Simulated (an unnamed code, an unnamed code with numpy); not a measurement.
# BeTe: band edges against volume, part 2 of 2

Aim: follow the gap, extrema and masses of BeTe with volume. The cell was relaxed beforehand at this level; its volume lies 6.0 % under that of the starting entry.

unnamed code; DFT LDA, scalar-relativistic, plane waves, PAW.

So far, gap on the ground-state mesh (eV): step 2 (tighter thresholds) 2.06; step 3 (another volume, V/V0 1.06) 2.22; step 11 (effective masses, V/V0 0.97) 1.94.

**13. Bands over the whole zone, band mesh 12×12×8, V/V0 0.94**

input.yaml reads:

```yaml
crystal:
  lattice:
    - [3.8297834233, 0.0, 0.0]
    - [-1.9148917116, 3.3166897355, 0.0]
    - [0.0, 0.0, 6.3375252736]
  atoms:
    - { symbol: Be, position: [0.6666666667, 0.3333333333, 0.5010663704] }
    - { symbol: Be, position: [0.3333333333, 0.6666666667, 0.0010663704] }
    - { symbol: Te, position: [0.6666666667, 0.3333333333, 0.8739346296] }
    - { symbol: Te, position: [0.3333333333, 0.6666666667, 0.3739346296] }
kpoints:
  mp_grid: { grid: [9, 9, 4] }
  band_path:
    path:
      - [[0.0, 0.0, 0.0], [0.5, 0.0, 0.0], [0.33333333, 0.33333333, 0.0], [0.0, 0.0, 0.0], [0.0, 0.0, 0.5], [0.5, 0.0, 0.5], [0.33333333, 0.33333333, 0.5], [0.0, 0.0, 0.5]]
      - [[0.5, 0.0, 0.5], [0.5, 0.0, 0.0]]
      - [[0.33333333, 0.33333333, 0.5], [0.33333333, 0.33333333, 0.0]]
    npoints: 8
hamiltonian:
  xc: lda
scf:
  occupations: { method: gaussian, width: 0.01 }
  n_extra_bands: 10
output:
  eigenvalues: true
  boltztrap: { nscf_kmesh: [12, 12, 8] }
checkpoint:
  read: start.run
  write: ck
  compress: false
  write_wavefunctions: false
  write_every: 100000
```

The run is started by

```console
$ dft run input.yaml --threads 4 --pin off --max-ram 8192MiB --backend cpu --events-out ev --progress --plain --runs-dir out
```

Wall time 13 s (4 threads of Arm Neoverse N1, shared host); peak memory 0.38 GiB.

**14. Effective masses, V/V0 0.94**

input.yaml, the sections that differ from step 13:

```yaml
kpoints:
  mp_grid: { grid: [9, 9, 4] }
output:
  eigenvalues: true
  eigenstates:
    kpoints:
      - [0.333333333, 0.333333333, 0.0]
      - [0.338209565, 0.330895217, 0.0]
      - [0.333333333, 0.337556274, 0.0]
      - [0.333333333, 0.333333333, 0.008069188]
      - [0.33678135, 0.334595395, 0.0]
      - [0.33678135, 0.328623255, 0.0]
      - [0.33678135, 0.331609325, 0.005705777]
      - [0.33678135, 0.331609325, -0.005705777]
      [... 151 more points cut here ...]
# crystal, hamiltonian, scf, checkpoint: as in step 13
```

Wall time 16 s (4 threads); peak memory 0.43 GiB; 60 s of CPU time.

Principal masses from central differences at 0.008 and 0.03 1/Å; none where several bands meet, where no mass tensor could be fitted or where the gap at the point is too small for a parabola. Band extrema:

```tsv
band	point	k1	k2	k3	valleys in the zone	degeneracy	E - E_VBM (eV)	direct gap there (eV)	m1 (m_e)	m2 (m_e)	m3 (m_e)	DOS mass of one valley (m_e)	conductivity mass (m_e)	non-parabolicity (1/eV)
conduction	K	0.3333	0.3333	0	2	1	1.799	5.222	0.257	0.432	0.432	0.363	0.352	-
conduction	M	0	-0.5	0	3	1	1.978	3.409	0.14	1.35	1.42	0.644	0.349	-
valence	Γ	0	0	0	1	2	0	2.997	-	-	-	-	-	-
```

At V/V0 = 0.94 the gap is 1.80 eV, from Γ to K, against 1.94 eV (Γ to K) at 0.97.

**15. Another volume, V/V0 0.9**

The cell differs from the one that the last finished run ended in (a 3.830 → 3.777 Å, b 3.830 → 3.777 Å, c 6.338 → 6.240 Å).

input.yaml reads:

```yaml
crystal:
  lattice:
    - [3.7765023131, 0.0, 0.0]
    - [-1.8882511566, 3.2705469406, 0.0]
    - [0.0, 0.0, 6.240268552]
  atoms:
    - { symbol: Be, position: [0.6666666667, 0.3333333333, 0.5008167207] }
    - { symbol: Be, position: [0.3333333333, 0.6666666667, 0.0008167207] }
    - { symbol: Te, position: [0.6666666667, 0.3333333333, 0.8741842793] }
    - { symbol: Te, position: [0.3333333333, 0.6666666667, 0.3741842793] }
kpoints:
  mp_grid: { grid: [9, 9, 4] }
hamiltonian:
  xc: lda
scf:
  occupations: { method: gaussian, width: 0.02 }
output:
  forces: true
  stress: true
  eigenvalues: true
relax:
  adjacent_minimum: "off"
  f_tol: 0.001
  max_steps: 60
  cell: { stress_tol: 0.02, fix: [volume] }
```

Elapsed: 14 s, on 4 threads; peak memory 0.36 GiB.

**16. Bands over the whole zone, band mesh 12×12×8, V/V0 0.9**

input.yaml reads:

```yaml
crystal:
  lattice:
    - [3.7731781308, 0.0, 0.0]
    - [-1.8865890654, 3.2676681142, 0.0]
    - [0.0, 0.0, 6.2512687897]
  atoms:
    - { symbol: Be, position: [0.6666666667, 0.3333333333, 0.5012659203] }
    - { symbol: Be, position: [0.3333333333, 0.6666666667, 0.0012659203] }
    - { symbol: Te, position: [0.6666666667, 0.3333333333, 0.8737350797] }
    - { symbol: Te, position: [0.3333333333, 0.6666666667, 0.3737350797] }
kpoints:
  mp_grid: { grid: [9, 9, 4] }
  band_path:
    path:
      - [[0.0, 0.0, 0.0], [0.5, 0.0, 0.0], [0.33333333, 0.33333333, 0.0], [0.0, 0.0, 0.0], [0.0, 0.0, 0.5], [0.5, 0.0, 0.5], [0.33333333, 0.33333333, 0.5], [0.0, 0.0, 0.5]]
      - [[0.5, 0.0, 0.5], [0.5, 0.0, 0.0]]
      - [[0.33333333, 0.33333333, 0.5], [0.33333333, 0.33333333, 0.0]]
    npoints: 8
hamiltonian:
  xc: lda
scf:
  occupations: { method: gaussian, width: 0.01 }
  n_extra_bands: 10
output:
  eigenvalues: true
  boltztrap: { nscf_kmesh: [12, 12, 8] }
checkpoint:
  read: start.run
  write: ck
  compress: false
  write_wavefunctions: false
  write_every: 100000
```

The job ended after 12 s (4 threads; peak memory 0.38 GiB; 47 s of CPU time).

The electronic bands at the labelled points (eV, zero at the Fermi level of the run; v1 is the highest filled band, c1 the lowest empty one):

```tsv
point	v4	v3	v2	v1	c1	c2	c3	c4
Γ	-2.33	-1.11	-0.80	-0.80	2.31	2.35	2.35	2.61
halfway	-3.77	-3.42	-2.11	-1.67	1.61	3.27	3.44	3.67
M	-5.43	-4.12	-3.84	-2.33	1.08	2.99	3.36	3.57
halfway	-5.28	-5.01	-3.95	-3.42	1.52	2.80	4.79	5.04
K	-5.84	-4.51	-4.51	-4.45	0.80	5.53	5.53	6.24
halfway	-4.71	-3.57	-2.45	-2.34	2.47	2.92	3.64	3.88
Γ	-2.33	-1.11	-0.80	-0.80	2.31	2.35	2.35	2.61
halfway	-2.17	-2.17	-1.11	-1.11	2.41	2.64	2.64	2.91
A	-1.70	-1.70	-1.70	-1.70	2.67	2.67	3.33	3.33
halfway	-3.72	-3.72	-2.70	-2.70	2.04	2.04	4.09	4.09
L	-3.40	-3.40	-3.39	-3.39	1.45	1.45	2.46	2.46
halfway	-4.65	-4.65	-3.09	-3.09	2.16	2.16	3.54	3.54
H	-5.65	-5.65	-2.97	-2.97	2.48	2.48	3.72	3.72
halfway	-3.79	-3.79	-3.30	-3.30	3.01	3.01	3.73	3.73
A	-1.70	-1.70	-1.70	-1.70	2.67	2.67	3.33	3.33
jump to L	-3.40	-3.40	-3.39	-3.39	1.45	1.45	2.46	2.46
halfway	-4.64	-3.92	-3.29	-2.70	1.25	1.74	3.09	4.07
M	-5.43	-4.12	-3.84	-2.33	1.08	2.99	3.36	3.57
jump to H	-5.65	-5.65	-2.97	-2.97	2.48	2.48	3.72	3.72
halfway	-6.23	-4.88	-3.69	-3.69	1.67	3.67	3.67	6.00
K	-5.84	-4.51	-4.51	-4.45	0.80	5.53	5.53	6.24
```

On this path the gap is indirect, 1.60 eV, with the valence top at Γ and the conduction bottom at K. The least direct gap is 3.11 eV.

**17. Curvature at the band edges, V/V0 0.9**

input.yaml, the sections that differ from step 16:

```yaml
kpoints:
  mp_grid: { grid: [9, 9, 4] }
output:
  eigenvalues: true
  eigenstates:
    kpoints:
      - [0.333333333, 0.333333333, 0.0]
      - [0.338137493, 0.330931254, 0.0]
      - [0.333333333, 0.337493858, 0.0]
      - [0.333333333, 0.333333333, 0.007959363]
      - [0.336730387, 0.334576741, 0.0]
      - [0.336730387, 0.328692871, 0.0]
      - [0.336730387, 0.331634806, 0.005628119]
      - [0.336730387, 0.331634806, -0.005628119]
      [... 151 more points cut here ...]
# crystal, hamiltonian, scf, checkpoint: as in step 16
```

The job ended after 14 s (4 threads; peak memory 0.42 GiB; 56 s of CPU time).

Principal masses from central differences at 0.008 and 0.03 1/Å; none where several bands meet, where no mass tensor could be fitted or where the gap at the point is too small for a parabola. Band extrema:

```tsv
band	point	k1	k2	k3	valleys in the zone	degeneracy	E - E_VBM (eV)	direct gap there (eV)	m1 (m_e)	m2 (m_e)	m3 (m_e)	DOS mass of one valley (m_e)	conductivity mass (m_e)	non-parabolicity (1/eV)
conduction	K	0.3333	0.3333	0	2	1	1.595	5.248	0.252	0.421	0.421	0.355	0.344	-
conduction	M	0	-0.5	0	3	1	1.883	3.414	0.138	1.37	1.39	0.639	0.344	-
valence	Γ	0	0	0	1	2	0	3.106	-	-	-	-	-	-
```

At V/V0 = 0.9 the gap is 1.60 eV, from Γ to K, against 1.80 eV (Γ to K) at 0.94.

**18. Another volume, V/V0 0.85**

The cell differs from the one that the last finished run ended in (a 3.773 → 3.705 Å, b 3.773 → 3.705 Å, c 6.251 → 6.122 Å).

input.yaml reads:

```yaml
crystal:
  lattice:
    - [3.7052304727, 0.0, 0.0]
    - [-1.8526152363, 3.2088237162, 0.0]
    - [0.0, 0.0, 6.1224994134]
  atoms:
    - { symbol: Be, position: [0.6666666667, 0.3333333333, 0.5008167207] }
    - { symbol: Be, position: [0.3333333333, 0.6666666667, 0.0008167207] }
    - { symbol: Te, position: [0.6666666667, 0.3333333333, 0.8741842793] }
    - { symbol: Te, position: [0.3333333333, 0.6666666667, 0.3741842793] }
kpoints:
  mp_grid: { grid: [9, 9, 4] }
hamiltonian:
  xc: lda
scf:
  occupations: { method: gaussian, width: 0.02 }
output:
  forces: true
  stress: true
  eigenvalues: true
relax:
  adjacent_minimum: "off"
  f_tol: 0.001
  max_steps: 60
  cell: { stress_tol: 0.02, fix: [volume] }
```

The job ended after 17 s (4 threads; peak memory 0.41 GiB).

**19. Band mesh and path, band mesh 18×18×8, V/V0 0.85**

input.yaml reads:

```yaml
crystal:
  lattice:
    - [3.6997310725, 0.0, 0.0]
    - [-1.8498655362, 3.204061096, 0.0]
    - [0.0, 0.0, 6.140714304]
  atoms:
    - { symbol: Be, position: [0.6666666667, 0.3333333333, 0.5015396701] }
    - { symbol: Be, position: [0.3333333333, 0.6666666667, 0.0015396701] }
    - { symbol: Te, position: [0.6666666667, 0.3333333333, 0.8734613299] }
    - { symbol: Te, position: [0.3333333333, 0.6666666667, 0.3734613299] }
kpoints:
  mp_grid: { grid: [9, 9, 4] }
  band_path:
    path:
      - [[0.0, 0.0, 0.0], [0.5, 0.0, 0.0], [0.33333333, 0.33333333, 0.0], [0.0, 0.0, 0.0], [0.0, 0.0, 0.5], [0.5, 0.0, 0.5], [0.33333333, 0.33333333, 0.5], [0.0, 0.0, 0.5]]
      - [[0.5, 0.0, 0.5], [0.5, 0.0, 0.0]]
      - [[0.33333333, 0.33333333, 0.5], [0.33333333, 0.33333333, 0.0]]
    npoints: 8
hamiltonian:
  xc: lda
scf:
  occupations: { method: gaussian, width: 0.01 }
  n_extra_bands: 10
output:
  eigenvalues: true
  boltztrap: { nscf_kmesh: [18, 18, 8] }
checkpoint:
  read: start.run
  write: ck
  compress: false
  write_wavefunctions: false
  write_every: 100000
```

Elapsed: 19 s, on 4 threads; peak memory 0.44 GiB; 75 s of CPU time.

**20. Effective masses, V/V0 0.85**

input.yaml, the sections that differ from step 19:

```yaml
kpoints:
  mp_grid: { grid: [9, 9, 4] }
output:
  eigenvalues: true
  eigenstates:
    kpoints:
      - [0.333333333, 0.333333333, 0.0]
      - [0.338043977, 0.330978011, 0.0]
      - [0.333333333, 0.337412871, 0.0]
      - [0.333333333, 0.333333333, 0.0078186]
      - [0.336664262, 0.334552538, 0.0]
      - [0.336664262, 0.328783201, 0.0]
      - [0.336664262, 0.331667869, 0.005528585]
      - [0.336664262, 0.331667869, -0.005528585]
      [... 151 more points cut here ...]
# crystal, hamiltonian, scf, checkpoint: as in step 19
```

The job ended after 15 s (4 threads; peak memory 0.41 GiB).

Principal masses from central differences at 0.008 and 0.03 1/Å; none where several bands meet, where no mass tensor could be fitted or where the gap at the point is too small for a parabola. Band extrema:

```tsv
band	point	k1	k2	k3	valleys in the zone	degeneracy	E - E_VBM (eV)	direct gap there (eV)	m1 (m_e)	m2 (m_e)	m3 (m_e)	DOS mass of one valley (m_e)	conductivity mass (m_e)	non-parabolicity (1/eV)
conduction	K	0.3333	0.3333	0	2	1	1.304	5.283	0.245	0.409	0.41	0.345	0.335	-
conduction	M	0	-0.5	0	3	1	1.745	3.419	0.135	1.36	1.39	0.635	0.339	-
valence	Γ	0	0	0	1	2	0	3.027	-	-	-	-	-	-
```

At V/V0 = 0.85 the gap is 1.30 eV, from Γ to K, against 1.60 eV (Γ to K) at 0.9.

**21. The series**

This step: DFT LDA, scalar-relativistic, plane waves, PAW (unnamed code with numpy post-processing).

Series, by row:

```tsv
V/V0	pressure (GPa)	gap (eV)	VBM	CBM	electron conductivity mass (m_e)	hole conductivity mass (m_e)
1.06	-3.3	2.197	Γ	M	0.365	0.646
1.03	-1.77	2.151	Γ	M	0.361	0.622
0.97	2.06	1.937	Γ	K	0.358	0.593
0.94	4.45	1.799	Γ	K	0.352	0.572
0.9	8.25	1.595	Γ	K	0.344	0.543
0.85	14.25	1.304	Γ	K	0.335	0.49
```

The gap by pressure:

```tsv
pressure (GPa)	gap (eV)
-3.30	2.20
-1.77	2.15
2.06	1.94
4.45	1.80
8.25	1.60
14.25	1.30
```

**22. What came out**

- V/V0, first and last: 1.06 and 0.85
- pressure (GPa), first and last: -3.3 and 14.25
- gap (eV), first and last: 2.197 and 1.304
- CBM, first and last: M and K
- electron conductivity mass (m_e), first and last: 0.365 and 0.335
- hole conductivity mass (m_e), first and last: 0.646 and 0.49

In words: The conduction-band minimum moves to another point within the series. The gap narrows with pressure over the whole range. A real crystal may change phase within this range. Semilocal functionals usually give gaps that are too small, and light masses that are too light along with them. Spin–orbit coupling is left out, which can shift and split bands of the heavier elements.

[Launcher and loader lines and one remark on files are left out of these logs.]

[Logs are printed without paths, hosts, clocks, repeated set-up lines and the standing remarks that a program may print on its own settings, such as how far it seeks lower states.]

[Hosts, paths, dates, database ids (printed as entryN), source tags and the programs' standing remarks are cut or masked in the printed files.]
